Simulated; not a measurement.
## Do the potentials matter for GW? LiPS3 (C2/m) at Γ

Aim: G0W0 levels of LiPS3 (C2/m) at Γ with PAW set soft_1, hard PAW, norm-conserving and all-electron data.

Program: an electronic-structure code. Level of theory: G0W0 on PBE, plane waves, several kinds of atomic data. Results are calculated unless marked as measured.

### Step 1. The structure

The structure is monoclinic, space group C2/m (No. 12). The conventional cell has a = 11.116 Å, b = 7.007 Å, c = 6.525 Å, α = 90.00°, β = 125.57°, γ = 90.00°. Li has 4 S at 2.54 to 2.58 Å nearest. P has 4 S at 1.99 to 2.15 Å nearest. S has 2 P at 2.15 Å nearest. Nearest to S lie 1 P at 2.01 Å and 2 Li at 2.58 Å. Nearest to S lie 1 P at 1.99 Å and 2 Li at 2.54 Å. Farther neighbours and most contacts between anions are not listed.

Geometry: measured cell, ions relaxed with PBE. The runs that relaxed it are not among those shown.

### Step 2. PAW set soft_1 data

G0W0 replaces the xc potential by the self-energy, built once from these orbitals. Only a window of levels is corrected, while the sums run over the empty bands that the input names. This step takes PAW set soft_1 files.

This step: G0W0 on PBE, plane waves, PAW; PAW set soft_1.

Contents of input.yaml:

```yaml
crystal:
  lattice:
    - [5.5578, -3.5035, 0.0]
    - [5.5578, 3.5035, 0.0]
    - [-3.7957895619, 0.0, 5.3074392707]
  atoms:
    - { symbol: Li, position: [0.7591184309, 0.2408815691, 0.0] }
    - { symbol: Li, position: [0.2408815691, 0.7591184309, 0.0] }
    - { symbol: P, position: [0.1535229576, 0.1535229576, 0.5780140654] }
    - { symbol: P, position: [0.8464770424, 0.8464770424, 0.4219859346] }
    - { symbol: S, position: [0.2240344925, 0.7759655075, 0.5] }
    - { symbol: S, position: [0.7759655075, 0.2240344925, 0.5] }
    - { symbol: S, position: [0.197106774, 0.197106774, 0.3187113102] }
    - { symbol: S, position: [0.802893226, 0.802893226, 0.6812886898] }
    - { symbol: S, position: [0.3227742362, 0.3227742362, 0.940813349] }
    - { symbol: S, position: [0.6772257638, 0.6772257638, 0.059186651] }
kpoints:
  mp_grid: { grid: [2, 2, 2] }
hamiltonian:
  xc: pbe
  pseudopotentials: { kind: paw, paw: { folder: soft_1 } }
scf:
  occupations: { method: fixed }
gw:
  n_empty_bands: 862
  ecut_chi: 150.0
  qp_bands: [v6, c3]
  qp_kpoints: [[0, 0, 0]]
  screening: { model: contour_deformation }
```

The run is started by

```
$ dft run input.yaml --threads 2 --pin off --max-ram 92160MiB --backend cuda --events-out ev --progress --plain --runs-dir out --devices 1 --max-vram 13GiB
```

Numbers of over 12 decimals in the logs are rounded to 6 here.

The program printed:

```text
GPUs: using 1 of 1 available (devices: 1).
Engine: dft, x86_64-unknown-linux-gnu
Pseudopotentials: kind: paw
Pseudopotential: Li, paw, valence charge 3, recommended cutoff 420 eV (normal), soft_1/Li.paw
Pseudopotential: P, paw, valence charge 5, recommended cutoff 420 eV (normal), soft_1/P.paw
Pseudopotential: S, paw, valence charge 6, recommended cutoff 420 eV (normal), soft_1/S.paw
Functional definition: PBE
  parameter kappa = 0.804
  parameter beta = 0.066725
  exchange = pbe_x(kappa = kappa, mu = beta*pi^2/3)
  correlation = pbe_c(beta = beta)
device memory: the entry about to start is reckoned to put 1.9 GiB on a device that reports 54.6 GiB free (of which the cap on the GPU budget leaves the run 13.0 GiB)
GPU FFT provider: cuFFT
GPU libraries: cuBLAS 13.8.2, cuFFT 12.4.0, cuSOLVER 12.3.4
Crystal: 10 atoms, lattice volume = 206.690 Å³
Basis set: ecut = 420 eV, 3981 PW (Γ)
Bands: 36, of which v1, the nominal top of the filled ones, is band 26 counted from 1 (25 counted from 0)
Symmetry: 4 space group operations
Space group: C2/m (ITA 12), of the structure as read, at distance tolerance 5.9e-5 Å
k-points: 6 of 8
Non-local potential: Li, projectors of the file, l = 0: 3, l = 1: 2, l = 2: 1
Non-local potential: P, projectors of the file, l = 0: 2, l = 1: 2, l = 2: 1
Non-local potential: S, projectors of the file, l = 0: 2, l = 1: 2, l = 2: 1
PAW form: soft (Blöchl's): semilocal exchange-correlation on the pseudo side does not see the compensation charge
PAW one-centre angular grid: Li, 110 points (default); XC on 96 Gauss nodes
PAW one-centre angular grid: P, 110 points (default); XC on 64 Gauss nodes
PAW one-centre angular grid: S, 110 points (default); XC on 64 Gauss nodes
Initial density: superposition of atomic densities (chi_scale 0.1, normalization cell, long waves kept (reshape's long-wave potential 0.03 eV rms))
Initial wavefunctions: pseudopotential atomic-orbital guess
GPU buffer pool allocated for 91125 grid points (all kernels)
GPU transforms: local potential and band sums: pruned to the plane-wave sphere, on 45×45×45
Functional: x = pbe(κ = 0.804, μ = 0.219515), c = pbe(β = 0.066725)
SCF iter   1: F=—  HF=-7340.619630 eV  |F-HF|=—  |Δ(HF+E_count)|=         —  Δρ=4.46e-2  dr2=6.24e0  ethr=3.10e-3  ⟨swp⟩=5.2  Hψ=1047  notcnv=0  defer=42
preconditioner: auto → Resta (q_TF=auto, 2.168 Å⁻¹)  ε∞=4.0  [insulator: Δε(μ)=2.622 eV  Ē_g=10.392 eV  n_scr=34 (ndim 8)  ℏωp=17.9 eV  f_vac=0.000  ε∞_Penn≈4.0]
SCF iter   2: F=—  HF=-7339.077976 eV  |F-HF|=—  |Δ(HF+E_count)|=    1.54e0  Δρ=2.23e-2  dr2=1.25e0  ethr=3.10e-3  ⟨swp⟩=3.0  Hψ=417  notcnv=0  defer=38
SCF iter   3: F=—  HF=-7338.759098 eV  |F-HF|=—  |Δ(HF+E_count)|=   3.19e-1  Δρ=5.22e-3  dr2=8.02e-2  ethr=2.40e-3  ⟨swp⟩=3.7  Hψ=351  notcnv=0  defer=46
SCF iter   4: F=—  HF=-7338.753451 eV  |F-HF|=—  |Δ(HF+E_count)|=   5.65e-3  Δρ=1.34e-3  dr2=6.33e-3  ethr=1.54e-4  ⟨swp⟩=3.0  Hψ=384  notcnv=0  defer=43
SCF iter   5: F=—  HF=-7338.756365 eV  |F-HF|=—  |Δ(HF+E_count)|=   2.91e-3  Δρ=4.50e-4  dr2=4.17e-4  ethr=1.22e-5  ⟨swp⟩=2.7  Hψ=365  notcnv=0  defer=48
SCF iter   6: F=—  HF=-7338.756894 eV  |F-HF|=—  |Δ(HF+E_count)|=   5.30e-4  Δρ=1.20e-4  dr2=4.47e-5  ethr=8.02e-7  ⟨swp⟩=2.0  Hψ=352  notcnv=0  defer=48
SCF iter   7: F=—  HF=-7338.756910 eV  |F-HF|=—  |Δ(HF+E_count)|=   1.55e-5  Δρ=3.20e-5  dr2=2.78e-6  ethr=8.59e-8  ⟨swp⟩=2.0  Hψ=329  notcnv=0  defer=41
SCF iter   8: F=—  HF=-7338.756914 eV  |F-HF|=—  |Δ(HF+E_count)|=   4.31e-6  Δρ=8.04e-6  dr2=2.23e-7  ethr=5.35e-9  ⟨swp⟩=2.0  Hψ=336  notcnv=0  defer=41
SCF iter   9: F=-7338.756914 eV  HF=-7338.756914 eV  |F-HF|=7.02e-9  |Δ(HF+E_count)|=   1.82e-7  Δρ=1.93e-6  dr2=1.12e-8  ethr=1.92e-10  ⟨swp⟩=16.7  Hψ=1257  notcnv=0
SCF 1 converged in 9 iterations: F = -7338.756914 eV  dr2 = 1.12e-8
[...]
device memory: the entry about to start is reckoned to put 2.5 GiB on a device that reports 54.5 GiB free (of which the cap on the GPU budget leaves the run 13.0 GiB)
NSCF: frozen V_eff on 6 k-points
[...]
device memory: the entry about to start is reckoned to put 5.0 GiB on a device that reports 54.0 GiB free (of which the cap on the GPU budget leaves the run 13.0 GiB)
NSCF: frozen V_eff on 6 k-points
G₀W₀ screening: q 1/6
[... further progress lines ...]
device memory: the entry about to start is reckoned to put 0.8 GiB on a device that reports 51.3 GiB free (of which the cap on the GPU budget leaves the run 13.0 GiB)
NSCF: frozen V_eff on 1 k-points
device memory: the entry about to start is reckoned to put 0.8 GiB on a device that reports 51.3 GiB free (of which the cap on the GPU budget leaves the run 13.0 GiB)
NSCF: frozen V_eff on 1 k-points
device memory: the entry about to start is reckoned to put 0.8 GiB on a device that reports 51.2 GiB free (of which the cap on the GPU budget leaves the run 13.0 GiB)
NSCF: frozen V_eff on 1 k-points
SCF converged after 9 iterations
Free energy (F): -7338.756914 eV
Harris-Foulkes:  -7338.756914 eV  (|F-HF|=7.02e-9)
Internal energy: -7338.756914 eV  (E = F + TS)
E sigma→0 (E₀):  -7338.756914 eV
Fermi energy:    3.829026 eV
--- Per-component energies (eV) ---
  E_band       = -259.818621
  E_kinetic    = 810.510146
  E_local      = -1404.466832  (includes V_loc(G=0)·N_el)
  E_nonlocal   = 230.144024
  E_hartree    = 427.492773
  E_xc         = -698.474842
  E_vxc        = -642.851954  (∫ρ·V_xc dr)
  E_paw        = -4815.158393  (= ΣΔE_a)
  E_vpaw       = -108.139070  (= ΣTr[D̂ρ^β])
  E_aug_tail   = 0.000510  (compensation charges beyond the density's cutoff)
  E_ewald      = -1888.804300
  E_smearing   = -0.000000  (= −TS)
  E_closure    = 0.000000  (closes the sum)
  Σ components = -7338.756914   (vs F -7338.756914, Δ=0.00e0)
--- Band table (eV; the first three rows and the last of 6) ---
  k-point 0: bands = [... 22 lower, 3.0333, 3.3005, 3.3950, 3.8290, 5.9411, 6.4922, 6.7897, 7.6491, ... 6 higher]
  k-point 1: bands = [... 22 lower, 3.0962, 3.1006, 3.1282, 3.1358, 5.5516, 6.4368, 6.5952, 7.7750, ... 6 higher]
  k-point 2: bands = [... 22 lower, 2.7932, 3.0971, 3.2192, 3.3284, 5.7719, 6.7121, 6.9472, 7.6095, ... 6 higher]
  k-point 5: bands = [... 22 lower, 3.0947, 3.1070, 3.1576, 3.3236, 6.2691, 6.5589, 7.3020, 7.6369, ... 6 higher]
--- G₀W₀: contour deformation, 7 samples at zero and on the imaginary axis and 1 off it, 8 q-points, 862 empty bands' worth ---
  eigenvalues of the whole cell's RPA ε∞ on this k-mesh (on a slab, of 1 + 4πα/V) = 4.5880, 4.8837, 6.3172; static W/v taken at q = 0 is 0.191463
    ik  band        ε_KS         Σx   Σc(E_QP)       V_xc       Z   E_QP_lin       E_QP  E_QP is
     0    21      2.3886   -18.4428     2.2331   -15.3096  0.7395     1.4675     1.4886  root
     0    22      2.4471   -17.5517     2.5341   -14.0444  0.7252     1.4381     1.4739  root
     0    23      3.0333   -17.7747     2.1459   -14.7373  0.7380     2.1213     2.1419  root
     0    24      3.3005   -18.1144     1.9477   -15.3003  0.7420     2.4175     2.4341  root
     0    25      3.3950   -17.7771     1.9425   -14.9670  0.7413     2.5100     2.5273  root
     0    26      3.8290   -18.4675     2.1168   -15.4405  0.7426     2.9010     2.9188  root
     0    27      5.9411   -10.1780    -4.0940   -14.7616  0.7494     6.4357     6.4307  root
     0    28      6.4922    -9.1113    -4.0374   -13.6042  0.7615     6.9514     6.9477  root
     0    29      6.7897   -10.2231    -4.4860   -15.3137  0.7583     7.4017     7.3942  root
```

The job ended after 14 s (1 × NVIDIA H100 80GB HBM3 (shared by 6 runs) with 2 threads of AMD EPYC 7R13 (Zen 3), shared host; peak memory 1.7 GiB; 22 s of CPU time).

The column dr2 measures how far the density is from self-consistency, as an energy; F and HF (Harris–Foulkes) agree once it is small.

Numbers from this step:

- bands summed: 888
- RPA ε∞ on this mesh (eigenvalues): 4.588, 4.884, 6.317
- plane waves in the screening matrix: 873
- q-points in the mesh: 8
- least direct G0W0 gap on the computed points: 3.512 eV

### Step 3. Hard PAW data

This step: G0W0 on PBE, plane waves, PAW.

Edit input.yaml of step 2 so:

```diff
@@ -20,3 +20,3 @@
   xc: pbe
-  pseudopotentials: { kind: paw, paw: { folder: soft_1 } }
+  pseudopotentials: { kind: paw, source: dft }
 scf:
```

The program printed:

```text
GPUs: using 1 of 1 available (devices: 1).
[...]
GPU FFT provider: cuFFT
GPU libraries: cuBLAS 13.8.2, cuFFT 12.4.0, cuSOLVER 12.3.4
Crystal: 10 atoms, lattice volume = 206.690 Å³
Basis set: ecut = 780 eV, 10177 PW (Γ)
Bands: 36, of which v1, the nominal top of the filled ones, is band 26 counted from 1 (25 counted from 0)
Symmetry: 4 space group operations
[...]
k-points: 6 of 8
[...]
GPU buffer pool allocated for 373248 grid points (all kernels)
[...]
SCF iter   1: F=—  HF=-7340.388721 eV  |F-HF|=—  |Δ(HF+E_count)|=         —  Δρ=4.56e-2  dr2=5.97e0  ethr=3.10e-3  ⟨swp⟩=6.7  Hψ=1089  notcnv=0  defer=42
[...]
SCF iter   9: F=-7338.540439 eV  HF=-7338.540439 eV  |F-HF|=8.31e-9  |Δ(HF+E_count)|=   1.20e-7  Δρ=1.99e-6  dr2=1.05e-8  ethr=1.92e-10  ⟨swp⟩=17.7  Hψ=1374  notcnv=0
SCF 1 converged in 9 iterations: F = -7338.540439 eV  dr2 = 1.05e-8
[...]
NSCF: frozen V_eff on 6 k-points
[...]
G₀W₀ screening: q 1/6
[... further progress lines ...]
[...]
SCF converged after 9 iterations
Free energy (F): -7338.540439 eV
[...]
Internal energy: -7338.540439 eV  (E = F + TS)
E sigma→0 (E₀):  -7338.540439 eV
Fermi energy:    3.834223 eV
[...]
--- Band table (eV; the first three rows and the last of 6) ---
  k-point 0: bands = [... 22 lower, 3.0372, 3.3045, 3.3989, 3.8342, 5.9443, 6.4966, 6.7930, 7.6521, ... 6 higher]
  k-point 1: bands = [... 22 lower, 3.1007, 3.1051, 3.1323, 3.1403, 5.5548, 6.4393, 6.5997, 7.7781, ... 6 higher]
  k-point 2: bands = [... 22 lower, 2.7969, 3.1017, 3.2233, 3.3327, 5.7751, 6.7159, 6.9501, 7.6128, ... 6 higher]
  k-point 5: bands = [... 22 lower, 3.0990, 3.1115, 3.1616, 3.3285, 6.2717, 6.5615, 7.3063, 7.6399, ... 6 higher]
[...]
0    21      2.3915   -18.4453     2.2423   -15.3147  0.7396     1.4828     1.5033  root
     0    22      2.4508   -17.5519     2.5422   -14.0459  0.7253     1.4519     1.4871  root
     0    23      3.0372   -17.7789     2.1551   -14.7430  0.7381     2.1364     2.1564  root
     0    24      3.3045   -18.1188     1.9578   -15.3066  0.7421     2.4339     2.4500  root
     0    25      3.3989   -17.7804     1.9530   -14.9709  0.7414     2.5256     2.5424  root
     0    26      3.8342   -18.4746     2.1296   -15.4470  0.7427     2.9190     2.9362  root
     0    27      5.9443   -10.2025    -4.0812   -14.7808  0.7494     6.4466     6.4414  root
     0    28      6.4966    -9.1227    -4.0307   -13.6151  0.7616     6.9621     6.9582  root
     0    29      6.7930   -10.2671    -4.4682   -15.3461  0.7584     7.4114     7.4038  root
```

It took 21 s on 1 × NVIDIA H100 80GB HBM3 (shared by 6 runs) with 2 threads; peak memory 2.5 GiB.

Numbers from this step:

```
bands summed                                 : 888
RPA ε∞ on this mesh (eigenvalues)            : 4.590, 4.885, 6.319
plane waves in the screening matrix          : 873
q-points in the mesh                         : 8
least direct G0W0 gap on the computed points : 3.505 eV
```

### Step 4. Norm-conserving data

This step: G0W0 on PBE, plane waves, norm-conserving pseudopotentials.

Edit input.yaml of step 3 so:

```diff
@@ -20,3 +20,3 @@
   xc: pbe
-  pseudopotentials: { kind: paw, source: dft }
+  pseudopotentials: { kind: nc }
 scf:
```

The program printed:

```text
GPUs: using 1 of 1 available (devices: 1).
[...]
GPU FFT provider: cuFFT
GPU libraries: cuBLAS 13.8.2, cuFFT 12.4.0, cuSOLVER 12.3.4
Crystal: 10 atoms, lattice volume = 206.690 Å³
Basis set: ecut = 1034.032677 eV, 15597 PW (Γ)
Bands: 36, of which v1, the nominal top of the filled ones, is band 26 counted from 1 (25 counted from 0)
Symmetry: 4 space group operations
[...]
k-points: 6 of 8
[...]
0    24      3.3016   -18.1096     1.9576   -15.3040  0.7419     2.4377     2.4536  root
     0    25      3.3968   -17.7620     1.9503   -14.9633  0.7413     2.5319     2.5485  root
     0    26      3.8347   -18.4635     2.1268   -15.4472  0.7427     2.9284     2.9453  root
     0    27      5.9367   -10.2212    -4.0821   -14.8060  0.7493     6.4448     6.4395  root
     0    28      6.4969    -9.1277    -4.0362   -13.6292  0.7614     6.9661     6.9621  root
     0    29      6.7875   -10.2871    -4.4719   -15.3780  0.7583     7.4143     7.4064  root
[key lines of the parts left out:]
SCF converged after 9 iterations
Free energy (F): -2572.773774 eV
Fermi energy:    3.834733 eV
```

It took 28 s on 1 × NVIDIA H100 80GB HBM3 (shared by 6 runs) with 2 threads; peak memory 3 GiB; 37 s of CPU time.

Numbers from this step:

```yaml
bands_summed: 888
rpa_eps_infinity_on_this_mesh_eigenvalues: 4.591, 4.883, 6.318
plane_waves_in_the_screening_matrix: 873
least_direct_g0w0_gap_on_the_computed_points: 3.494 eV
```

### Step 5. All-electron data

This step: G0W0 on PBE, plane waves, all-electron datasets made for the crystal.

Edit input.yaml of step 4 so:

```diff
@@ -20,3 +20,3 @@
   xc: pbe
-  pseudopotentials: { kind: nc }
+  pseudopotentials: { kind: all_electron }
 scf:
```

The program printed:

```text
GPUs: using 1 of 1 available (devices: 1).
[...]
GPU FFT provider: cuFFT
GPU libraries: cuBLAS 13.8.2, cuFFT 12.4.0, cuSOLVER 12.3.4
Crystal: 10 atoms, lattice volume = 206.690 Å³
Basis set: ecut = 2805 eV, 69737 PW (Γ), exchange–correlation on 240×240×240 points (8 copies of the dense FFT grid, shifted against one another)
Bands: 80, of which v1, the nominal top of the filled ones, is band 66 counted from 1 (65 counted from 0)
[...]
0    64      4.2530   -18.1259     1.9316   -15.3127  0.7431     3.3539     3.3713  root
     0    65      4.3467   -17.7850     1.9261   -14.9758  0.7424     3.4454     3.4636  root
     0    66      4.7817   -18.4763     2.1026   -15.4507  0.7438     3.8403     3.8587  root
     0    67      6.8954   -10.1846    -4.1290   -14.7705  0.7507     7.3567     7.3523  root
     0    68      7.4462    -9.1085    -4.0692   -13.6053  0.7627     7.8770     7.8737  root
     0    69      7.7466   -10.2381    -4.5293   -15.3296  0.7598     8.3152     8.3089  root
[key lines of the parts left out:]
SCF converged after 9 iterations
Free energy (F): -84209.018437 eV
Fermi energy:    4.781698 eV
```

The job ended after 1.7 min (1 × NVIDIA H100 80GB HBM3 (shared by 6 runs) with 2 threads; peak memory 8.8 GiB).

Numbers from this step:

```
bands summed                                 : 928
RPA ε∞ on this mesh (eigenvalues)            : 4.588, 4.886, 6.316
plane waves in the screening matrix          : 873
least direct G0W0 gap on the computed points : 3.494 eV
```

### Step 6. The levels at Γ

PBE levels at Γ, in eV from the top filled level at Γ, which need not be the valence top:

| band | PAW set soft_1 | hard PAW | norm-conserving | all-electron |
| --- | --- | --- | --- | --- |
| v6 | -1.440 | -1.443 | -1.446 | -1.442 |
| v5 | -1.382 | -1.383 | -1.385 | -1.384 |
| v4 | -0.796 | -0.797 | -0.799 | -0.796 |
| v3 | -0.529 | -0.530 | -0.533 | -0.529 |
| v2 | -0.434 | -0.435 | -0.438 | -0.435 |
| v1 | 0.000 | 0.000 | 0.000 | 0.000 |
| c1 | 2.112 | 2.110 | 2.102 | 2.114 |
| c2 | 2.663 | 2.662 | 2.662 | 2.665 |
| c3 | 2.961 | 2.959 | 2.953 | 2.965 |

G0W0 levels at Γ, in eV from the top filled level at Γ, which need not be the valence top:

| band | PAW set soft_1 | hard PAW | norm-conserving | all-electron |
| --- | --- | --- | --- | --- |
| v6 | -1.430 | -1.433 | -1.439 | -1.435 |
| v5 | -1.445 | -1.449 | -1.453 | -1.446 |
| v4 | -0.777 | -0.780 | -0.784 | -0.779 |
| v3 | -0.485 | -0.486 | -0.492 | -0.487 |
| v2 | -0.392 | -0.394 | -0.397 | -0.395 |
| v1 | 0.000 | 0.000 | 0.000 | 0.000 |
| c1 | 3.512 | 3.505 | 3.494 | 3.494 |
| c2 | 4.029 | 4.022 | 4.017 | 4.015 |
| c3 | 4.475 | 4.468 | 4.461 | 4.450 |

Times are wall times on 1 × NVIDIA H100 80GB HBM3 (shared by 6 runs) with 2 threads of AMD EPYC 7R13 (Zen 3), shared host, good to a factor of about two.

| data | cutoff (eV) | plane waves | electrons | time | host memory (GiB) |
| --- | --- | --- | --- | --- | --- |
| PAW set soft_1 | 420 | 3981 | 52.0 | 14 s | 1.7 |
| hard PAW | 780 | 10177 | 52.0 | 21 s | 2.5 |
| norm-conserving | 1034 | 15597 | 52.0 | 28 s | 3.0 |
| all-electron | 2805 | 69737 | 132.0 | 1.7 min | 8.8 |

### Step 7. What came out

- PAW set soft_1: direct gap at Γ 3.51 eV (start 2.11 eV)
- hard PAW: direct gap at Γ 3.51 eV (start 2.11 eV)
- norm-conserving: direct gap at Γ 3.49 eV (start 2.10 eV)
- all-electron: direct gap at Γ 3.49 eV (start 2.11 eV)
- settings: 2×2×2 mesh, 862 empty bands, screening to 150 eV

Against the all-electron run, the direct G0W0 gap at Γ differs by +0.02 eV (PAW set soft_1), +0.01 eV (hard PAW) and +0.001 eV (norm-conserving), and the starting gap by −0.002, −0.004 and −0.01 eV. The largest difference in any level is +0.03 eV, for c3 on PAW set soft_1 data. All runs share mesh, empty bands and screening cutoff, which are modest; harder data converge more slowly in bands, so part of the differences is basis error.

[Paths, hosts, dates, memory and timing lines, banners, echoed tables and standing remarks are left out of the program output.]

[Logs are printed without paths, hosts, clocks, repeated set-up lines and the standing remarks that a program may print on its own settings, such as how far it seeks lower states.]

[Runs of the session that timed out or met a known fault of the program may be left out.]

[Cells called generated may have been cut or substituted from an entry of the Crystallography Open Database or the Materials Project.]

[Hosts, paths, dates, database ids (printed as entryN), source tags and the programs' standing remarks are cut or masked in the printed files.]
